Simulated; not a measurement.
# KI (Fm-3m): from the cell to its phonons, part 2 of 2

Aim: the vibrations of KI (Fm-3m), their spectra, and whether the structure is stable.

DFT PBE, scalar-relativistic, plane waves, PAW; PAW set soft_1.

So far. Step 3 (Relaxing to small forces for the phonons): The forces vanish by symmetry and the pressure is 0.000 GPa, within the tolerances set. The cell now holds 46.32 Å³/atom. The relaxed cell has a = 7.183 Å (conventional setting).

## (4) Linear response at the zone centre

The zone centre comes first: it holds the modes that light can see, as far as symmetry allows. The response to a homogeneous field gives the Born charges and the dielectric tensor.

input.yaml reads:

```yaml
crystal:
  lattice:
    - [0.0, 3.5913100013, 3.5913100013]
    - [3.5913100013, 0.0, 3.5913100013]
    - [3.5913100013, 3.5913100013, 0.0]
  atoms:
    - { symbol: K, position: [0.0, 0.0, 0.0] }
    - { symbol: I, position: [0.5, 0.5, 0.5] }
kpoints:
  mp_grid: { grid: [8, 8, 8] }
hamiltonian:
  xc: pbe
  pseudopotentials: { kind: paw, paw: { folder: soft_1 } }
scf:
  occupations: { method: fixed }
output:
  eigenvalues: true
phonons:
  method: dfpt
  dielectric: true
  rigid_motions: translations
```

Command:

```
> dft run input.yaml --threads 4 --pin off --max-ram 7168MiB --backend cpu --events-out ev --progress --plain --runs-dir out
```

Numbers of over 12 decimals in the logs are rounded to 6 here.

Log:

```text
[...]
Crystal: 2 atoms, lattice volume = 92.638 Å³
Basis set: ecut = 420 eV, 1837 PW (Γ), exchange–correlation on 72×72×72 points (8 copies of the dense FFT grid, shifted against one another)
Bands: 17, of which v1, the nominal top of the filled ones, is band 13 counted from 1 (12 counted from 0)
Symmetry: 48 space group operations
k-points: 59 of 512 (irreducible under 8 space group operations, time reversal used)
[...]
SCF iter   1: F=—  HF=-9055.059698 eV  |F-HF|=—  |Δ(HF+E_count)|=         —  Δρ=4.06e-2  dr2=2.95e0  ethr=3.10e-3  ⟨swp⟩=5.0  Hψ=4796  notcnv=0  defer=101
[...]
SCF iter   9: F=-9053.804581 eV  HF=-9053.804581 eV  |F-HF|=5.46e-12  |Δ(HF+E_count)|=  4.91e-11  Δρ=1.27e-7  dr2=1.03e-11  ethr=1.00e-12  ⟨swp⟩=12.1  Hψ=7677  notcnv=0
SCF 1 converged in 9 iterations: F = -9053.804581 eV  dr2 = 1.03e-11
[...]
DFPT response loops at Γ: preconditioner auto → none (the input reference at scf.mixing.eps_inf says where Resta's filter doesn't serve); β = 0.50; Broyden in place of MSR1
SCF converged after 9 iterations
Free energy (F): -9053.804581 eV
[...]
Internal energy: -9053.804581 eV  (E = F + TS)
E sigma→0 (E₀):  -9053.804581 eV
Fermi energy:    1.927448 eV
[...]
--- Band table (eV; the first three rows and the last of 59) ---
  k-point 0: bands = [... 9 lower, -8.5050, 1.9274, 1.9274, 1.9274, 5.7826, 8.4490, 8.4490, 8.4490]
  k-point 1: bands = [... 9 lower, -8.4718, 1.6936, 1.8805, 1.8805, 6.1452, 8.3707, 8.6092, 8.6092]
  k-point 2: bands = [... 9 lower, -8.3932, 1.2329, 1.7723, 1.7723, 6.8609, 8.4589, 9.0269, 9.0269]
  k-point 58: bands = [... 9 lower, -8.3386, 1.2587, 1.2587, 1.3846, 8.3725, 8.3725, 8.4416, 9.9229]
--- Phonons (Γ-DFPT): 2 representative perturbations + reference, on 59 of 512 k-points (Σ response iterations 6) ---
  k mesh reduced under 8 symmetry operations, with k and −k counted as one. Each operation leaves every solved perturbation unchanged. A smaller set is not considered because the run solves the response to a homogeneous field
  ASR residual: 2.006e-4 → 0.000e0 eV/Å²; symmetrization residual: 9.615e-6 eV/Å²
  ASR residual per site (eV/Å²): 2.01e-4 1.50e-4
  Γ frequencies (cm⁻¹): 0.00 0.00 0.00 87.77 87.77 87.77
  ε∞ (high-frequency dielectric tensor):
        2.799810    -0.000000    -0.000000
        0.000000     2.799810    -0.000000
        0.000000     0.000000     2.799810
  ε⁰ (static dielectric tensor: ions relaxed, cell fixed):
        5.882804     0.000000    -0.000000
        0.000000     5.882804    -0.000000
       -0.000000    -0.000000     5.882804
  ε⁰ − ε∞ (ionic part):
        3.082995     0.000000    -0.000000
        0.000000     3.082995    -0.000000
       -0.000000    -0.000000     3.082995
  softest optical mode at Γ: 87.77 cm⁻¹; the repairs (sum rule, projections) moved no ω² at Γ by more than (1.34 cm⁻¹)²
  Born effective charges Z* (e; rows j = field, columns β = displacement):
    site 0:
         1.15609    0.00000    0.00000
        -0.00000    1.15609   -0.00000
        -0.00000   -0.00000    1.15609
    site 1:
        -1.15609   -0.00000    0.00000
         0.00000   -1.15609    0.00000
         0.00000    0.00000   -1.15609
  Z* charge neutrality: 3.296e-5 e pre-enforcement
  k-mesh period / interband length: 40.6 Å / 1.64 Å = 24.74 at k = (0.0000, 0.0000, 0.0000), direct gap 3.855 eV — 14 or more, which is no proof of convergence
  optical modes at Γ without the LO–TO term, one row a degenerate level:
      ω (cm⁻¹)  modes    IR ((D/Å)²/amu)
         87.77      3             3.0949
  optical modes at Γ + LO–TO along q̂ = [1.0000, 0.0000, 0.0000]:
      ω (cm⁻¹)  modes    IR ((D/Å)²/amu)
         87.77      2             2.0633
        127.23      1             1.0316
  optical modes at Γ + LO–TO along q̂ = [0.0000, 1.0000, 0.0000]:
      ω (cm⁻¹)  modes    IR ((D/Å)²/amu)
         87.77      2             2.0633
        127.23      1             1.0316
  optical modes at Γ + LO–TO along q̂ = [0.0000, 0.0000, 1.0000]:
      ω (cm⁻¹)  modes    IR ((D/Å)²/amu)
         87.77      2             2.0633
        127.23      1             1.0316
```

Elapsed: 49 s, on 4 threads of Intel Xeon at 2.50GHz (Skylake/Cascade Lake), shared host; peak memory 0.69 GiB.

Numbers from this step:

* sum-rule residual before enforcement: 2.01e-4 eV/Å²
* miss of the charge sum rule: 3.30e-5 e
* point group: m-3m
* highest optical mode at the zone centre (no LO-TO term): 87.77 cm⁻¹
* lowest optical zone-centre mode: 87.77 cm⁻¹
* mean high-frequency dielectric constant: 2.800
* largest Born charge (third of the trace): 1.156 e
* mean static dielectric constant: 5.883
* top of the zone-centre spectrum with the field: 127.2 cm⁻¹

Without the LO-TO term. Patterns of degenerate modes are one choice out of their space. The modes at Γ (shares of kinetic energy by element, %):

| mode | frequency (cm⁻¹) | symmetry | K % | I % |
| --- | --- | --- | --- | --- |
| 1 | 0.0 | acoustic | 24 | 76 |
| 2 | 0.0 | acoustic | 24 | 76 |
| 3 | 0.0 | acoustic | 24 | 76 |
| 4 | 87.8 | T1u | 76 | 24 |
| 5 | 87.8 | T1u | 76 | 24 |
| 6 | 87.8 | T1u | 76 | 24 |

Displacements in mode 4 (87.8 cm⁻¹), the largest set to 1:
```
K1   0.00 -0.50  1.00
I2   0.00  0.15 -0.31
```

Optical modes at the zone centre, without and with the macroscopic field of the longitudinal modes; each column is sorted by frequency, so a row need not hold one and the same mode. Modes with and without the field, by row:

| rank among optical modes | no field (cm⁻¹) | q along (1, 0, 0) (cm⁻¹) |
| --- | --- | --- |
| 1 | 87.8 | 87.8 |
| 2 | 87.8 | 87.8 |
| 3 | 87.8 | 127.2 |

Born charge (rows field, columns displacement) (e), principal values of the symmetric part by kind of site:

| atom | atoms with these values | low | middle | high | mean |
| --- | --- | --- | --- | --- | --- |
| K1 | 1 | 1.16 | 1.16 | 1.16 | 1.16 |
| I2 | 1 | -1.16 | -1.16 | -1.16 | -1.16 |

In full for K1:

```
1.16 0.00 0.00
0.00 1.16 0.00
0.00 0.00 1.16
```

High-frequency dielectric tensor:

```
2.80 0.00 0.00
0.00 2.80 0.00
0.00 0.00 2.80
```

Static dielectric tensor (ions relaxed, fixed cell):

```
5.88 0.00 0.00
0.00 5.88 0.00
0.00 0.00 5.88
```

Transverse modes. Lines of the infrared spectrum (strongest = 100):

| position (cm⁻¹) | label | relative intensity |
| --- | --- | --- |
| 88 | T1u | 100 |

Before it was imposed, the acoustic sum rule was missed by 2.0e-4 eV/Å² and the charge sum rule by 3.3e-5 e. Small misses are needed for a sound result but don't prove that mesh and cutoff are converged. The lowest optical mode is real, 87.8 cm⁻¹.

## (5) Response at finite wavevector

Stability and thermal properties need the whole zone. Linear response on a 4×4×4 q mesh gives force constants as far as a supercell of that size would, and the tensors from the zone-centre run are typed in so that the long-range dipole term is interpolated apart.

input.yaml, the sections that differ from step 4:

```yaml
phonons:
  method: dfpt
  qmesh: [4, 4, 4]
  temperatures: { t_max: 1000, t_step: 50 }
  qpath:
    path:
      - [[0.0, 0.0, 0.0], [0.5, 0.0, 0.5], [0.625, 0.25, 0.625]]
      - [[0.375, 0.375, 0.75], [0.0, 0.0, 0.0], [0.5, 0.5, 0.5], [0.5, 0.25, 0.75], [0.5, 0.0, 0.5]]
    npoints: 10
  non_analytic_term:
    high_frequency_dielectric_tensor: [[2.7998, 0.0, 0.0], [0.0, 2.7998, 0.0], [0.0, 0.0, 2.7998]]
    born_effective_charges:
      - { species: K, tensor: [[1.1561, 0.0, 0.0], [0.0, 1.1561, 0.0], [0.0, 0.0, 1.1561]] }
      - { species: I, tensor: [[-1.1561, 0.0, 0.0], [0.0, -1.1561, 0.0], [0.0, 0.0, -1.1561]] }
    source: "zone-centre run at this cell"
# crystal, kpoints, hamiltonian, scf, output: as in step 4
```

Log:

```text
[...]
Crystal: 2 atoms, lattice volume = 92.638 Å³
Basis set: ecut = 420 eV, 1837 PW (Γ), exchange–correlation on 72×72×72 points (8 copies of the dense FFT grid, shifted against one another)
Bands: 17, of which v1, the nominal top of the filled ones, is band 13 counted from 1 (12 counted from 0)
Symmetry: 48 space group operations
k-points: 29 of 512
[...]
SCF iter   1: F=—  HF=-9055.059707 eV  |F-HF|=—  |Δ(HF+E_count)|=         —  Δρ=4.06e-2  dr2=2.95e0  ethr=3.10e-3  ⟨swp⟩=5.0  Hψ=2359  notcnv=0  defer=47
[...]
SCF iter  10: F=-9053.804581 eV  HF=-9053.804581 eV  |F-HF|=5.46e-12  |Δ(HF+E_count)|=  5.46e-12  Δρ=2.65e-8  dr2=4.94e-13  ethr=1.00e-12  ⟨swp⟩=5.5  Hψ=2037  notcnv=0
SCF 1 converged in 10 iterations: F = -9053.804581 eV  dr2 = 4.94e-13
[...]
NSCF: frozen V_eff on 29 k-points
[...]
DFPT response loops at q = (0, 0, 0) (fractional): preconditioner auto → none (the input reference at scf.mixing.eps_inf says where Resta's filter doesn't serve); β = 0.50; Broyden in place of MSR1
[...]
SCF converged after 10 iterations
Free energy (F): -9053.804581 eV
[...]
Internal energy: -9053.804581 eV  (E = F + TS)
E sigma→0 (E₀):  -9053.804581 eV
Fermi energy:    1.927448 eV
[...]
--- Band table (eV; the first three rows and the last of 29) ---
  k-point 0: bands = [... 9 lower, -8.5050, 1.9274, 1.9274, 1.9274, 5.7826, 8.4490, 8.4490, 8.4490]
  k-point 1: bands = [... 9 lower, -8.4718, 1.6936, 1.8805, 1.8805, 6.1452, 8.3707, 8.6092, 8.6092]
  k-point 2: bands = [... 9 lower, -8.3932, 1.2329, 1.7723, 1.7723, 6.8609, 8.4589, 9.0269, 9.0269]
  k-point 28: bands = [... 9 lower, -8.3386, 1.2587, 1.2587, 1.3846, 8.3725, 8.3725, 8.4416, 9.9229]
--- Phonons (Γ-DFPT): 2 representative perturbations + reference (Σ response iterations 6) ---
  ASR residual: 3.526e-5 → 0.000e0 eV/Å²; symmetrization residual: 9.718e-6 eV/Å²
  ASR residual per site (eV/Å²): 3.53e-5 3.26e-5
  Γ frequencies (cm⁻¹): 0.00 0.00 0.00 87.77 87.77 87.77
--- Phonons (arbitrary-q DFPT): 8 irreducible q on the 4×4×4 mesh ---
  q = [0.0000, 0.0000, 0.0000] (star 1, of the zone-centre solve; hermiticity 2.30e-5, symmetrization 4.87e-11): -0.00 -0.00 0.00 87.77 87.77 87.77
  q = [0.0000, 0.0000, 0.2500] (star 8, 2 solved perturbations on 288 of 512 k-point pairs; hermiticity 8.43e-6, symmetrization 1.97e-11): 30.78 30.78 42.80 84.62 84.62 124.34
[...]
q = [0.0000, 0.2500, 0.2500] (star 6, 4 solved perturbations in 528 linear systems a pass and spin channel, the states on 164 of 512 k-point pairs; hermiticity 1.23e-5, symmetrization 1.10e-12): 22.38 22.38 54.80 89.41 89.41 105.72
[...]
sum rule: each row above includes the acoustic sum rule's correction from the zone centre's row sums; it moved no ω² by more than (0.50 cm⁻¹)²
  mesh force constants: q→R imaginary residual 4.57e-18; ASR residual 3.526e-5 → 0.000e0 eV/Å²; symmetrization residual 1.332e-15 eV/Å²
  interpolated dispersion: 63 rows × 6 modes
  density of states and harmonic sums: on the 16×16×16 q-mesh, interpolated from the force constants of a 4×4×4 supercell (with the dipole–dipole term of supplied tensors)
  largest difference from the sums on the solved wave vectors: F 1.58e-2 eV, S 1.98e-5 and C_V 3.97e-6 eV/K
  zero-point energy: 0.025417 eV/cell   skipped modes (ω ≤ 0): 3   left out of the sums: 1.22e-4 of the cell's modes: C_V's classical limit lies that fraction below 3 k_B per atom; for a crystal, a wire or a layer, F and S can be off by more, and a phonons.interpolated_qmesh denser along its periods is the remedy for the sampling
```

Wall time 10 min (4 threads); peak memory 1.9 GiB; 22 min of CPU time.

This step gave:

| Property | Result |
| --- | --- |
| sum-rule residual before enforcement | 3.53e-5 eV/Å² |
| lowest frequency on the path | 0 cm⁻¹ |
| highest frequency on the path or at a solved wavevector | 127.2 cm⁻¹ |
| mean frequency | 68.3 cm⁻¹ |
| Debye temperature (second moment) | 137 K |
| logarithmic mean frequency | 62 cm⁻¹ |
| lowest mode on the q mesh (acoustic modes at Γ apart) | 22.38 cm⁻¹ |
| zero-point energy per atom | 12.71 meV |
| heat capacity at 300 K | 24.68 J/(mol atoms K) |
| vibrational entropy at 300 K | 55.33 J/(mol atoms K) |
| edges of the widest gap between branches, on path and mesh | 63.1, 79.4 cm⁻¹ |

Frequencies (cm⁻¹) solved at each irreducible wavevector; negative means imaginary. Frequencies by wavevector, by row:

| q in reciprocal lattice units | star | mode 1 | mode 2 | mode 3 | mode 4 | mode 5 | mode 6 |
| --- | --- | --- | --- | --- | --- | --- | --- |
| 0 0 0 | 1 | 0 | 0 | 0 | 87.8 | 87.8 | 87.8 |
| 0 0 0.25 | 8 | 30.8 | 30.8 | 42.8 | 84.6 | 84.6 | 124.3 |
| 0 0 -0.5 | 4 | 46.1 | 46.1 | 63.1 | 79.8 | 79.8 | 120.3 |
| 0 0.25 0.25 | 6 | 22.4 | 22.4 | 54.8 | 89.4 | 89.4 | 105.7 |
| 0 0.25 -0.5 | 24 | 37.9 | 46.7 | 53 | 86 | 88.3 | 104.4 |
| 0 0.25 -0.25 | 12 | 35 | 46.1 | 58.3 | 79.5 | 91.6 | 109.2 |
| 0 -0.5 -0.5 | 3 | 30.2 | 30.2 | 50.4 | 90.8 | 90.8 | 96 |
| 0.25 -0.5 -0.25 | 6 | 42.7 | 42.7 | 51.8 | 89.9 | 93.5 | 93.5 |

Interpolated from a 4×4×4 q mesh, with the LO-TO term (at Γ the limit along the path; where Γ stands inside the path, tables give the limit on arrival). The phonon branches at the labelled points (cm⁻¹):

| point | branch 1 | branch 2 | branch 3 | branch 4 | branch 5 | branch 6 |
| --- | --- | --- | --- | --- | --- | --- |
| Γ | 0 | 0 | 0 | 88 | 88 | 127 |
| halfway | 22 | 22 | 55 | 89 | 89 | 106 |
| X | 30 | 30 | 50 | 91 | 91 | 96 |
| halfway | 33 | 37 | 50 | 90 | 92 | 96 |
| U | 39 | 47 | 49 | 87 | 94 | 97 |
| jump to K | 39 | 47 | 49 | 87 | 94 | 97 |
| halfway | 27 | 40 | 51 | 80 | 91 | 117 |
| Γ | 0 | 0 | 0 | 88 | 88 | 127 |
| halfway | 31 | 31 | 43 | 85 | 85 | 124 |
| L | 46 | 46 | 63 | 80 | 80 | 120 |
| halfway | 44 | 46 | 57 | 83 | 88 | 108 |
| W | 43 | 43 | 52 | 90 | 94 | 94 |
| halfway | 35 | 42 | 49 | 91 | 92 | 95 |
| X | 30 | 30 | 50 | 91 | 91 | 96 |

The phonon branches as a text plot (rows in cm⁻¹):

```
    125 |***                      *************
    119 |   *                    *             *****
    114 |    **                **                   **
    109 |                    **                       *
    103 |      *            *                          *
     98 |       **  **** ***                            *     ***
     93 |         ****************                      *********
     87 |***********   ****       **********         *******
     82 |                  **** ****        ************
     77 |                      *
     72 |
     66 |
     61 |       **          ***                ******
     56 |      *  **       *   *              *      ****
     50 |           ***** *     *            *           ***  ***
     45 |    **          ******* *          *  ***************
     40 |   *           *** *   *             *            ** *
     34 |              **    *** ***       * *               ***
     29 |        ******         *         * *                  **
     24 |  *   **                ****      *
     19 |    **                   ***    **
     13 | * *                       **   *
      8 | **                         *  *
      3 |*                            **
         Γ           X  U|K            Γ         L        W     X
```

The phonon density of states has structure finer than the step of the table below, so its rows give means over 2.5 cm⁻¹, whole bins alone (the curve runs from 0.5 to 128 cm⁻¹). Peaks (cm⁻¹: height): 42.50: 0.124, 46.50: 0.227, 56.50: 0.137, 89.50: 0.237, 95.50: 0.0619.

Tetrahedra on a 16×16×16 mesh, mean over bins of 1 cm-1. Interpolated from a 4×4×4 q mesh. Table of phonon density of states by wavenumber; means over each step:

| wavenumber (cm⁻¹) | phonon density of states (1/cm⁻¹/cell) |
| --- | --- |
| 2.5 | 1.0e-4 |
| 5.0 | 3.6e-4 |
| 7.5 | 0.00126 |
| 10.0 | 0.00249 |
| 12.5 | 0.00430 |
| 15.0 | 0.00664 |
| 17.5 | 0.00985 |
| 20.0 | 0.0137 |
| 22.5 | 0.0190 |
| 25.0 | 0.0260 |
| 27.5 | 0.0355 |
| 30.0 | 0.0528 |
| 32.5 | 0.0670 |
| 35.0 | 0.0738 |
| 37.5 | 0.0816 |
| 40.0 | 0.0938 |
| 42.5 | 0.111 |
| 45.0 | 0.150 |
| 47.5 | 0.103 |
| 50.0 | 0.0523 |
| 52.5 | 0.0674 |
| 55.0 | 0.0962 |
| 57.5 | 0.0973 |
| 60.0 | 0.0302 |
| 62.5 | 0.00466 |
| 65.0 | 3.0e-6 |
| 67.5 | 0 |
| 70.0 | 0 |
| 72.5 | 0 |
| 75.0 | 0 |
| 77.5 | 9.1e-4 |
| 80.0 | 0.0673 |
| 82.5 | 0.128 |
| 85.0 | 0.138 |
| 87.5 | 0.174 |
| 90.0 | 0.194 |
| 92.5 | 0.0910 |
| 95.0 | 0.0396 |
| 97.5 | 0.0461 |
| 100.0 | 0.0382 |
| 102.5 | 0.0361 |
| 105.0 | 0.0341 |
| 107.5 | 0.0330 |
| 110.0 | 0.0319 |
| 112.5 | 0.0314 |
| 115.0 | 0.0307 |
| 117.5 | 0.0308 |
| 120.0 | 0.0275 |
| 122.5 | 0.0175 |
| 125.0 | 0.00963 |

The partial phonon density of states has structure finer than the step of the table below, so its rows give means over 5 cm⁻¹, whole bins alone (the curve runs from -10 to 141 cm⁻¹). Peaks (cm⁻¹: height): I 45.9: 0.124, 56.3: 0.0837, 89.5: 0.0289; K 88.6: 0.145.

Phonopy on the run's constants, 13x13x13 mesh, Gaussian sigma 2.0 cm-1. Interpolated from a 4×4×4 q mesh. The partial phonon density of states by wavenumber; means over each step; values in 1/cm⁻¹/cell:

| wavenumber (cm⁻¹) | I | K |
| --- | --- | --- |
| -5 | 2.4e-5 | 8.2e-6 |
| 0 | 1.6e-4 | 5.0e-5 |
| 5 | 4.4e-4 | 1.3e-4 |
| 10 | 0.00233 | 6.9e-4 |
| 15 | 0.00577 | 0.00162 |
| 20 | 0.0114 | 0.00305 |
| 25 | 0.0222 | 0.00556 |
| 30 | 0.0422 | 0.00974 |
| 35 | 0.0607 | 0.0119 |
| 40 | 0.0827 | 0.0118 |
| 45 | 0.113 | 0.00916 |
| 50 | 0.0697 | 0.00577 |
| 55 | 0.0770 | 0.00553 |
| 60 | 0.0412 | 0.00213 |
| 65 | 0.00296 | 1.2e-4 |
| 70 | 1.3e-5 | 2.2e-6 |
| 75 | 1.4e-4 | 0.00360 |
| 80 | 0.00454 | 0.0630 |
| 85 | 0.0179 | 0.123 |
| 90 | 0.0255 | 0.128 |
| 95 | 0.00826 | 0.0551 |
| 100 | 0.00208 | 0.0371 |
| 105 | 0.00116 | 0.0322 |
| 110 | 0.00138 | 0.0303 |
| 115 | 0.00199 | 0.0285 |
| 120 | 0.00250 | 0.0226 |
| 125 | 0.00176 | 0.00888 |
| 130 | 2.0e-4 | 7.5e-4 |
| 135 | 6.0e-7 | 3.4e-6 |

Second derivatives of the energy by pair, one row for each kind of neighbour of each atom listed. Each entry sums the pair over the periodic images of the supercell that the q mesh stands for, and in a polar crystal it holds the long-range dipole part too. Force constants by pair, by row:

| atom | neighbour | distance (Å) | third of the trace (eV/Å²) | along the pair's line (eV/Å²) |
| --- | --- | --- | --- | --- |
| K1 | itself | 0 | 1.167 | – |
| K1 | I | 3.591 | -0.1815 | -0.3775 |
| K1 | K | 5.079 | 0.0011 | -0.1153 |
| K1 | I | 6.22 | -0.0018 | 0.0469 |
| K1 | K | 7.183 | -0.0243 | -0.0745 |
| I2 | itself | 0 | 1.274 | – |
| I2 | K | 3.591 | -0.1815 | -0.3775 |
| I2 | I | 5.079 | -0.0143 | -0.1261 |
| I2 | K | 6.22 | -0.0018 | 0.0469 |
| I2 | I | 7.183 | -0.0087 | -0.0482 |

Harmonic thermodynamic functions per atom, from the density of states. Interpolated from a 4×4×4 q mesh. Thermodynamic functions, by row:

| T (K) | F_vib (meV/atom) | S (J/mol-atom/K) | C_V (J/mol-atom/K) |
| --- | --- | --- | --- |
| 0 | 12.71 | 0 | 0 |
| 50 | 9.78 | 14.54 | 17.98 |
| 100 | -1.76 | 28.92 | 22.78 |
| 200 | -41.15 | 45.38 | 24.37 |
| 300 | -93.67 | 55.33 | 24.68 |
| 400 | -154.9 | 62.45 | 24.8 |
| 500 | -222.6 | 67.98 | 24.85 |
| 600 | -295.5 | 72.52 | 24.88 |
| 700 | -372.6 | 76.35 | 24.89 |
| 800 | -453.6 | 79.68 | 24.9 |
| 900 | -537.7 | 82.61 | 24.91 |
| 1000 | -624.7 | 85.24 | 24.92 |

Harmonic mean-square displacement, third of the trace. Interpolated from a 4×4×4 q mesh. Mean square displacements, by row:

| T (K) | K1 U_eq (Å²) | I2 U_eq (Å²) |
| --- | --- | --- |
| 0 | 0.00554 | 0.00311 |
| 100 | 0.0141 | 0.01234 |
| 300 | 0.03961 | 0.03617 |
| 600 | 0.07871 | 0.07219 |

Symmetry leaves 8 wavevectors to solve. The lowest mode among them, the acoustic zeros apart, lies at q = (0, 0.25, 0.25) and is real, 22.4 cm⁻¹.

## (6) Results

```json
{
 "space group after relaxation (within 0.01 Å)": "Fm-3m",
 "volume per atom": "46.3 Å³",
 "gap on the k-mesh": "3.86 eV",
 "highest optical mode at the zone centre (no LO-TO term)": "87.8 cm⁻¹",
 "top of the zone-centre spectrum with the field": "127 cm⁻¹",
 "lowest optical zone-centre mode": "87.8 cm⁻¹",
 "mean high-frequency dielectric constant": "2.80",
 "mean static dielectric constant": "5.88",
 "largest Born charge (third of the trace)": "1.16 e",
 "lowest mode on the q mesh (acoustic modes at Γ apart)": "22.4 cm⁻¹",
 "highest frequency on the path or at a solved wavevector": "127 cm⁻¹",
 "zero-point energy per atom": "12.7 meV",
 "heat capacity at 300 K": "24.7 J/(mol atoms K)",
 "vibrational entropy at 300 K": "55.3 J/(mol atoms K)",
 "Debye temperature (second moment)": "137 K",
 "imaginary modes on the 4×4×4 q mesh": "none"
}
```

The structure is a minimum as far as tested: no mode is imaginary at the 8 irreducible wavevectors of the 4×4×4 mesh, and the softest away from the acoustic zeros lies at 22 cm⁻¹. Without the field, the optical modes at Γ form one degenerate level at 88 cm⁻¹. The highest mode in this list at Γ, 87.8 cm⁻¹, is mostly motion of K (76 % of the kinetic energy). With the macroscopic field of the longitudinal modes the top of the zone-centre spectrum lies at 127 cm⁻¹, against 88 cm⁻¹ without it. Lattice motion raises the mean dielectric constant from 2.800 to 5.883. The strongest infrared line is at 88 cm⁻¹. On the path and the mesh, the widest gap between branches runs from 63 to 79 cm⁻¹. Spin-orbit coupling is left out, which can matter for the heavy elements here. These are harmonic frequencies at zero temperature: anharmonic shifts, linewidths and thermal expansion are left out.

[Logs are printed without paths, hosts, clocks, repeated set-up lines and the standing remarks that a program may print on its own settings, such as how far it seeks lower states.]

[Hosts, paths, dates, database ids (printed as entryN), source tags and the programs' standing remarks are cut or masked in the printed files.]
